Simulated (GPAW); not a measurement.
# Local fields in the dielectric function of BaTiO3 (Pm-3m)

What do local fields and a kernel do to the response of BaTiO3 (Pm-3m)?

Method: PBE and many-body steps on it, plane waves, in GPAW 26.7.0.

### Step 1. The structure

Symmetry: Pm-3m, No. 221, cubic system. The conventional cell has a = 4.006 Å, b = 4.006 Å, c = 4.006 Å, α = 90.00°, β = 90.00°, γ = 90.00°. Nearest to Ba lie 12 O at 2.83 Å. Ti has 6 O at 2.00 Å nearest. O has 2 Ti at 2.00 Å and 4 Ba at 2.83 Å nearest. Farther neighbours and most contacts between anions are not listed.

As a file:

```cif
data_structure
_symmetry_space_group_name_H-M 'P 1'
_symmetry_Int_Tables_number 1
_cell_length_a 4.0060
_cell_length_b 4.0060
_cell_length_c 4.0060
_cell_angle_alpha 90.000
_cell_angle_beta 90.000
_cell_angle_gamma 90.000
_cell_volume 64.29
loop_
_atom_site_label
_atom_site_type_symbol
_atom_site_fract_x
_atom_site_fract_y
_atom_site_fract_z
_atom_site_occupancy
Ba1 Ba 0.50000 0.50000 0.50000 1
Ti2 Ti 0.00000 0.00000 0.00000 1
O3 O 0.50000 0.00000 0.00000 1
O4 O 0.00000 0.50000 0.00000 1
O5 O 0.00000 0.00000 0.50000 1
```

The cell and positions come from the Crystallography Open Database and are kept as given unless a step says otherwise. Spin-orbit coupling is left out unless a step names it.

### Step 2. Empty states on the mesh, 8×8×8 mesh, 85 bands

This step: GPAW 26.7.0; DFT, PBE, plane waves, PAW.

The sums over transitions need many empty states on a uniform mesh; this step solves for them.

Input file run.py:

```python
import json
import numpy as np
from gpaw.mpi import world
from gpaw import GPAW

calc = GPAW('gs.gpw').fixed_density(kpts={'size': (8, 8, 8), 'gamma': True},
    nbands=99,
    convergence={'bands': 85},
    txt='nscf.txt')
calc.write('full.gpw', mode='all')
res = {}
kpts = calc.get_ibz_k_points()
res['kpts'] = kpts
res['eigenvalues'] = [calc.get_eigenvalues(kpt=k) for k in range(len(kpts))]
res['n_electrons'] = calc.get_number_of_electrons()

if world.rank == 0:
    with open('result.json', 'w') as f:
        json.dump(res, f, default=lambda x: x.tolist())
```

Launch:

```
$ mpirun -n 4 gpaw python run.py
```

Numbers of over 12 decimals in the logs are rounded to 6 here.

Output:

```text
Diagonalizing LCAO Hamiltonian
Converting LCAO to pw mode
convergence criteria:
- Maximum integral of absolute [eigenst]ate change: 4e-08 eV^2 / valence electron
maximum number of iterations: 100

SCF iterations
|iter     |     time |      energy | eigst |  dens |
|iter:   1|  |             | +3.81 |       |
|iter:   2|  |             | +2.56 |       |
|iter:   3|  |             | +1.39 |       |
[...]
|iter:   9|  |             | -5.79 |       |
|iter:  10|  |             | -6.96 |       |
|iter:  11|  |             | -7.43c|       |
SCF steps: 11
  __  _  _
 | _ |_)|_||  |
 |__||  | ||/\| - 26.7.0

Input parameters:
  mode=PW(ecut=600.0),
  convergence={'bands': 85},
  gpts=array([24, 24, 24]),
  kpts=MonkhorstPack(size=(8, 8, 8), gamma=True),
  maxiter=100,
  nbands=99,
  occupations=Occupations(name='fermi-dirac', width=0.001, fixmagmom=False),
  parallel={},
  xc=XC(name='PBE')
# Writing to full.gpw (mode='all')
  [... matrices ...]

timing:  # [seconds]
  Total: 0.067  # ━━━━━━━━━━━━━━━━━━━━━━━━━━━━━━━━━━━━━━━━━━━━━━━━━━━━━━━━━━━
```

Elapsed: 21 s, on 4 MPI ranks of Intel Xeon 6975P-C (Granite Rapids), shared host; peak memory 0.96 GiB; 83 s of CPU time.

Numbers from this step:

- gap: 1.781 eV
- k of the valence top: 0.5, 0.5, 0.5
- k of the conduction bottom: 0, 0, 0
- least direct gap: 1.918 eV
- k points computed: 35
- lowest point of the top converged band, above the valence top: 48.47 eV

On this mesh the gap is 1.781 eV.

### Step 3. RPA response

The response function is computed on a frequency grid, with local fields up to the given cutoff.

This step: linear response, RPA, on PBE, plane waves, PAW.

Input file run.py:

```python
import json
import numpy as np
from gpaw.mpi import world
from gpaw.response.df import DielectricFunction

df = DielectricFunction('full.gpw',
    ecut=50,
    nbands=85,
    eta=0.2,
    frequencies={'type': 'nonlinear', 'domega0': 0.05, 'omega2': 10.0},
    intraband=False,
    txt='df.txt')
res = {'optical': {}, 'eels': []}
for d in 'x':
    y0, y = df.get_dielectric_function(direction=d, xc='RPA', filename=None)
    res['optical'][d] = [y0.real, y0.imag, y.real, y.imag]
res['w'] = df.get_frequencies()
for q_c in [[0.125, 0, 0], [0.25, 0, 0], [0.5, 0, 0], [0.75, 0, 0], [1.25, 0, 0]]:
    res['eels'].append(df.get_eels_spectrum(q_c=q_c, xc='RPA', filename=None))

if world.rank == 0:
    with open('result.json', 'w') as f:
        json.dump(res, f, default=lambda x: x.tolist())
```

Launch:

```
$ mpirun -n 4 gpaw python run.py
```

Output:

```text
Using integrator: PointIntegrator
NonLinearFrequencyDescriptor(from 0.000 to 108.559 eV, 396 points)
Nonperiodic BCs:  [False False False]
Using integrator: PointIntegrator
NonLinearFrequencyDescriptor(from 0.000 to 108.559 eV, 396 points)
Nonperiodic BCs:  [False False False]

Calculating chi0 body with:
    Ground state adapter containing:
    Number of spins: 1
    Number of kpoints: 512
    Number of irreducible kpoints: 35
    Number of completely occupied states: 20
    Number of partially occupied states: 20
    Occupied states memory: 4.21875 M / cpu

    Linear response parametrization:
    q_c: [0.0, 0.0, 0.0]
    Number of frequency points: 396
    Planewave cutoff: 50.0
    Number of bands: 85
    Number of planewaves: 57
    Broadening (eta): 0.2
    comm.size: 4
    kncomm.size: 4
    blockcomm.size: 1

    Memory estimate of potentially large arrays:
        chi0_wGG: 19.632019 M / cpu
Integrating chi0 body.

Symmetries of q_c:
    Direct symmetries (Uq -> q): 48
    Indirect symmetries (TUq -> q): 0
In total 48 allowed symmetries.

  [... matrices ...]
35 groups of equivalent kpoints. 93.1640625% reduction.

Integral kind: spectral function

Calculating chi0 optical extensions with:
    Ground state adapter containing:
    Number of spins: 1
    Number of kpoints: 512
    Number of irreducible kpoints: 35
    Number of completely occupied states: 20
    Number of partially occupied states: 20
    Occupied states memory: 4.21875 M / cpu

    Linear response parametrization:
    Number of frequency points: 396
    Planewave cutoff: 50.0
    Number of bands: 85
    Number of planewaves: 57
    Broadening (eta): 0.2
Integrating chi0 head and wings.

Symmetries of q_c:
    Direct symmetries (Uq -> q): 48
    Indirect symmetries (TUq -> q): 0
In total 48 allowed symmetries.

  [... matrices ...]
35 groups of equivalent kpoints. 93.1640625% reduction.

Integral kind: spectral function wings

Calculating chi0 body with:
    Ground state adapter containing:
    Number of spins: 1
    Number of kpoints: 512
    Number of irreducible kpoints: 35
    Number of completely occupied states: 20
    Number of partially occupied states: 20
    Occupied states memory: 4.21875 M / cpu

    Linear response parametrization:
    q_c: [0.125, 0.0, 0.0]
    Number of frequency points: 396
    Planewave cutoff: 50.0
    Number of bands: 85
    Number of planewaves: 53
    Broadening (eta): 0.2
    comm.size: 4
    kncomm.size: 4
    blockcomm.size: 1

    Memory estimate of potentially large arrays:
        chi0_wGG: 16.973328 M / cpu
Integrating chi0 body.

Symmetries of q_c:
    Direct symmetries (Uq -> q): 8
    Indirect symmetries (TUq -> q): 0
In total 8 allowed symmetries.

  [... matrices ...]
120 groups of equivalent kpoints. 76.5625% reduction.

Integral kind: spectral function

[... 4 further calls ...]
```

Elapsed: 28 s, on 4 MPI ranks; peak memory 1.5 GiB.

This step gave:

```yaml
eps_at_zero_frequency: 6.113
the_same_without_local_fields: 6.377
```

The static value is 6.11.

The ε₂ has structure finer than the step of the table below, so its rows give means over 1 eV, whole bins alone (the curve runs from 0 to 39.8 eV). Peaks (eV: height): xx, no local fields 4.0: 6.96, 9.0: 4.66, 18.4: 4.54, 36.4: 1.24; xx, local fields 4.0: 6.74, 7.2: 4.47, 8.6: 4.40, 21.6: 3.27.

RPA, broadening 0.2 eV. ε₂ against photon energy; means over each step:

```
photon energy (eV)  xx, no local fields  xx, local fields
                 1                0.135             0.128
                 2                0.924             0.860
                 3                 3.63              3.38
                 4                 6.11              5.95
                 5                 3.69              3.83
                 6                 2.93              3.05
                 7                 3.98              4.12
                 8                 3.94              3.89
                 9                 4.47              4.22
                10                 4.00              3.62
                11                 2.89              2.70
                12                 1.84              1.78
                13                 1.04             0.962
                14                0.921             0.820
                15                 1.27              1.06
                16                 1.88              1.18
                17                 2.67              1.41
                18                 3.93              1.55
                19                 4.02              1.51
                20                 2.22              1.94
                21                 1.40              2.69
                22                 1.07              2.63
                23                0.874              1.50
                24                0.562             0.811
                25                0.517             0.725
                26                0.405             0.659
                27                0.331             0.429
                28                0.394             0.569
                29                0.325             0.468
                30                0.307             0.396
                31                0.338             0.413
                32                0.344             0.354
                33                0.333             0.323
                34                0.336             0.293
                35                0.602             0.266
                36                 1.07             0.268
                37                0.869             0.319
                38                0.530             0.343
                39                0.436             0.339
```

The loss function, xx has structure finer than the step of the table below, so its rows give means over 1 eV, whole bins alone (the curve runs from 0 to 39.8 eV). Peaks (eV: height): 13.0: 1.00, 26.6: 2.16, 29.0: 1.54.

Optical limit, local fields. Loss function, xx against energy loss; means over each step:

```
energy loss (eV)  loss function, xx
               1            0.00303
               2             0.0145
               3             0.0462
               4             0.0977
               5              0.184
               6              0.149
               7              0.154
               8              0.189
               9              0.217
              10              0.271
              11              0.373
              12              0.573
              13              0.910
              14              0.539
              15              0.384
              16              0.356
              17              0.346
              18              0.365
              19              0.373
              20              0.302
              21              0.311
              22              0.369
              23              0.575
              24               1.09
              25               1.37
              26               1.54
              27               1.73
              28               1.22
              29               1.48
              30               1.14
              31               1.09
              32              0.998
              33              0.803
              34              0.734
              35              0.558
              36              0.483
              37              0.480
              38              0.534
              39              0.508
```

The -Im 1/eps(q) has structure finer than the step of the table below, so its rows give means over 2 eV, whole bins alone (the curve runs from 0 to 39.8 eV). Peaks (eV: height): q = 0.196 1/A 13.0: 0.967, 26.6: 2.10, 29.0: 1.57; q = 0.392 1/A 12.8: 0.890, 26.6: 1.87, 29.0: 1.51; q = 0.784 1/A 12.8: 0.714, 24.4: 1.07, 26.6: 1.31, 29.0: 1.19; q = 1.176 1/A 23.8: 0.795, 26.6: 0.865, 29.2: 0.917, 32.2: 0.836; q = 1.961 1/A 24.0: 0.432, 26.2: 0.434, 29.0: 0.429, 37.8: 0.561.

RPA, local fields; q along the first reciprocal vector. The -Im 1/eps(q) by energy loss; means over each step:

```
energy loss (eV)  q = 0.196 1/A  q = 0.392 1/A  q = 0.784 1/A  q = 1.176 1/A  q = 1.961 1/A
               2         0.0152         0.0108        0.00557        0.00373        0.00175
               4          0.105          0.108         0.0801         0.0489         0.0182
               6          0.147          0.119          0.108         0.0905         0.0570
               8          0.177          0.137         0.0853          0.103         0.0630
              10          0.275          0.263          0.198          0.136         0.0712
              12          0.606          0.587          0.475          0.328          0.107
              14          0.603          0.568          0.466          0.330          0.142
              16          0.366          0.353          0.265          0.164         0.0794
              18          0.367          0.345          0.279          0.223          0.118
              20          0.323          0.320          0.311          0.286          0.199
              22          0.399          0.413          0.476          0.498          0.305
              24           1.02          0.998          0.903          0.737          0.405
              26           1.58           1.46           1.09          0.790          0.390
              28           1.33           1.25          0.975          0.725          0.391
              30           1.24           1.22           1.07          0.784          0.382
              32          0.999           1.03          0.991          0.785          0.433
              34          0.720          0.743          0.798          0.728          0.489
              36          0.508          0.511          0.615          0.656          0.507
              38          0.560          0.521          0.584          0.631          0.516
```

### Step 4. ALDA response

This step: linear response, ALDA, on PBE, plane waves, PAW.

run.py, as its differences from that of step 3:

```diff
@@ -14,7 +14,7 @@
 for d in 'x':
-    y0, y = df.get_dielectric_function(direction=d, xc='RPA', filename=None)
+    y0, y = df.get_dielectric_function(direction=d, xc='ALDA', filename=None)
     res['optical'][d] = [y0.real, y0.imag, y.real, y.imag]
 res['w'] = df.get_frequencies()
-for q_c in [[0.125, 0, 0], [0.25, 0, 0], [0.5, 0, 0], [0.75, 0, 0], [1.25, 0, 0]]:
-    res['eels'].append(df.get_eels_spectrum(q_c=q_c, xc='RPA', filename=None))
+for q_c in [[0.5, 0, 0]]:
+    res['eels'].append(df.get_eels_spectrum(q_c=q_c, xc='ALDA', filename=None))
```

Launch:

```
$ mpirun -n 4 gpaw python run.py
```

Output:

```text
Using integrator: PointIntegrator
NonLinearFrequencyDescriptor(from 0.000 to 108.559 eV, 396 points)
Nonperiodic BCs:  [False False False]
Using integrator: PointIntegrator
NonLinearFrequencyDescriptor(from 0.000 to 108.559 eV, 396 points)
Nonperiodic BCs:  [False False False]

Calculating chi0 body with:
    Ground state adapter containing:
    Number of spins: 1
    Number of kpoints: 512
    Number of irreducible kpoints: 35
    Number of completely occupied states: 20
    Number of partially occupied states: 20
    Occupied states memory: 4.21875 M / cpu

    Linear response parametrization:
    q_c: [0.0, 0.0, 0.0]
    Number of frequency points: 396
    Planewave cutoff: 50.0
    Number of bands: 85
    Number of planewaves: 57
    Broadening (eta): 0.2
    comm.size: 4
    kncomm.size: 4
    blockcomm.size: 1

    Memory estimate of potentially large arrays:
        chi0_wGG: 19.632019 M / cpu
Integrating chi0 body.

Symmetries of q_c:
    Direct symmetries (Uq -> q): 48
    Indirect symmetries (TUq -> q): 0
In total 48 allowed symmetries.

  [... matrices ...]
35 groups of equivalent kpoints. 93.1640625% reduction.

Integral kind: spectral function

Calculating chi0 optical extensions with:
    Ground state adapter containing:
    Number of spins: 1
    Number of kpoints: 512
    Number of irreducible kpoints: 35
    Number of completely occupied states: 20
    Number of partially occupied states: 20
    Occupied states memory: 4.21875 M / cpu

    Linear response parametrization:
    Number of frequency points: 396
    Planewave cutoff: 50.0
    Number of bands: 85
    Number of planewaves: 57
    Broadening (eta): 0.2
Integrating chi0 head and wings.

Symmetries of q_c:
    Direct symmetries (Uq -> q): 48
    Indirect symmetries (TUq -> q): 0
[...]
(l,m)   max weight  avg weight  included
[...]
In total: 0.999982 of the surface norm square is covered on average
      In total: 0.999982 of the surface norm square could be covered on average

    RSHE of atom 2
      (l,m)   max weight  avg weight  included
[...]
[... further lines of this kind ...]
      In total: 1.000000 of the surface norm square is covered on average
      In total: 1.000000 of the surface norm square could be covered on average

[...]
(4,-2)  0.00000000  0.00000000  yes
      (4,-1)  0.00000000  0.00000000  yes
[...]
[... further lines of this kind ...]
[...]
[... matrices ...]

Calculating chi0 body with:
    Ground state adapter containing:
    Number of spins: 1
    Number of kpoints: 512
    Number of irreducible kpoints: 35
    Number of completely occupied states: 20
    Number of partially occupied states: 20
    Occupied states memory: 4.21875 M / cpu

    Linear response parametrization:
    q_c: [0.5, 0.0, 0.0]
    Number of frequency points: 396
    Planewave cutoff: 50.0
    Number of bands: 85
    Number of planewaves: 60
    Broadening (eta): 0.2
    comm.size: 4
    kncomm.size: 4
    blockcomm.size: 1

    Memory estimate of potentially large arrays:
        chi0_wGG: 21.7529296875 M / cpu
Integrating chi0 body.

Symmetries of q_c:
    Direct symmetries (Uq -> q): 16
    Indirect symmetries (TUq -> q): 0
In total 16 allowed symmetries.

  [... matrices ...]
75 groups of equivalent kpoints. 85.3515625% reduction.

Integral kind: spectral function

Calculating ALDA kernel
Calculating f(G)
    Calculating PAW corrections

[...]
RSHE of atom 3
      (l,m)   max weight  avg weight  included
      In total: 1.000000 of the surface norm square is covered on average
      In total: 1.000000 of the surface norm square could be covered on average

    RSHE of atom 4
      (l,m)   max weight  avg weight  included
      In total: 1.000000 of the surface norm square is covered on average
      In total: 1.000000 of the surface norm square could be covered on average
```

Elapsed: 12 s, on 4 MPI ranks; peak memory 1.5 GiB; 47 s of CPU time.

This step gave:

| Quantity | Value |
| --- | --- |
| ε at zero frequency | 6.195 |
| the same without local fields | 6.377 |

The static value is 6.19.

(Part 1 of 2 ends here.)

[Paths, hosts, dates, memory and timing lines, banners, echoed tables and standing remarks are left out of the program output.]

[Logs are printed without paths, hosts, clocks, repeated set-up lines and the standing remarks that a program may print on its own settings, such as how far it seeks lower states.]

[Runs of the session that timed out or met a known fault of the program may be left out.]

[Hosts, paths, dates, database ids (printed as entryN), source tags and the programs' standing remarks are cut or masked in the printed files.]
